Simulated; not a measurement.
In doubt: masses and optical values from hybrid runs of this build are listed as unsure (in some of the runs), which bears on the screening that GW takes from such a start.

System: CsGeCl3 (R3m).

Symmetry: R3m, No. 160, trigonal system. Conventional cell: a = 7.694 Å, b = 7.694 Å, c = 9.535 Å, α = 90.00°, β = 90.00°, γ = 120.00°. Nearest to Cs lie 12 Cl at 3.86 to 3.90 Å. Nearest to Ge lie 3 Cl at 2.37 Å. Cl has 2 Ge at 2.37 to 3.10 Å and 4 Cs at 3.86 to 3.90 Å nearest. Farther neighbours and most contacts between anions are not listed.

```cif
data_structure
_symmetry_space_group_name_H-M 'P 1'
_symmetry_Int_Tables_number 1
_cell_length_a 5.4619
_cell_length_b 5.4619
_cell_length_c 5.4619
_cell_angle_alpha 89.546
_cell_angle_beta 89.546
_cell_angle_gamma 89.546
_cell_volume 162.93
loop_
_atom_site_label
_atom_site_type_symbol
_atom_site_fract_x
_atom_site_fract_y
_atom_site_fract_z
_atom_site_occupancy
Cs1 Cs 0.99840 0.99840 0.99840 1
Ge2 Ge 0.51553 0.51553 0.51553 1
Cl3 Cl 0.49671 0.49671 0.94864 1
Cl4 Cl 0.49671 0.94864 0.49671 1
Cl5 Cl 0.94864 0.49671 0.49671 1
```

The cell and positions are those that the Materials Project relaxed with its own functionals (PBE, PBE+U or r2SCAN), kept fixed. Spin-orbit coupling is left out unless a run names it. PAW set soft_2, made with PBE.

Gaps computed with an electronic-structure code without a self-energy: HSE06 2.85 eV, r2SCAN 2.41 eV and PBE0 3.53 eV.

**Question.** Estimate the G0W0@HSE06 gap with 4×4×4 mesh, 968 empty bands, screening to 190 eV, default PAW files.

About 4.04 eV: on its mesh the run moves the gap from 2.85 eV by +1.19 eV. Among the scalar-relativistic levels given, PBE0 is nearest (−0.51 eV). Bands and cutoff are finite, so the gap is not at the basis limit. The miss can reach some tenths of an eV and take either sign; the mesh is an error of its own. The many-body steps are scalar-relativistic: spin-orbit coupling is not in them.

Wall times in the study that this comes from, which may hold more runs than are used here (CsGeCl3, 5 atoms, k-mesh 4×4×4), all on 1 × NVIDIA H100 80GB HBM3 (shared by up to 3 runs) with 3 threads of AMD EPYC 7R13 (Zen 3), shared host:

| run | level | cutoff | empty bands | screening cutoff | frequencies | wall time |
| --- | --- | --- | --- | --- | --- | --- |
| SCF and bands | HSE06 | 420 eV | – | – | – | 31 s |
| SCF and bands | r2SCAN | 500 eV | – | – | – | 4.9 s |
| G0W0 | HSE06 | 420 eV | 968 | 190 eV | contour deformation | 2.3 min |
| SCF and bands | PBE0 | 420 eV | – | – | – | 32 s |

[Paths, hosts, dates, memory and timing lines, banners, echoed tables and standing remarks are left out of the program output.]

[Logs are printed without paths, hosts, clocks, repeated set-up lines and the standing remarks that a program may print on its own settings, such as how far it seeks lower states.]

[Runs of the session that timed out or met a known fault of the program may be left out.]

[Cells called generated may have been cut or substituted from an entry of the Crystallography Open Database or the Materials Project.]

[Hosts, paths, dates, database ids (printed as entryN), source tags and the programs' standing remarks are cut or masked in the printed files.]
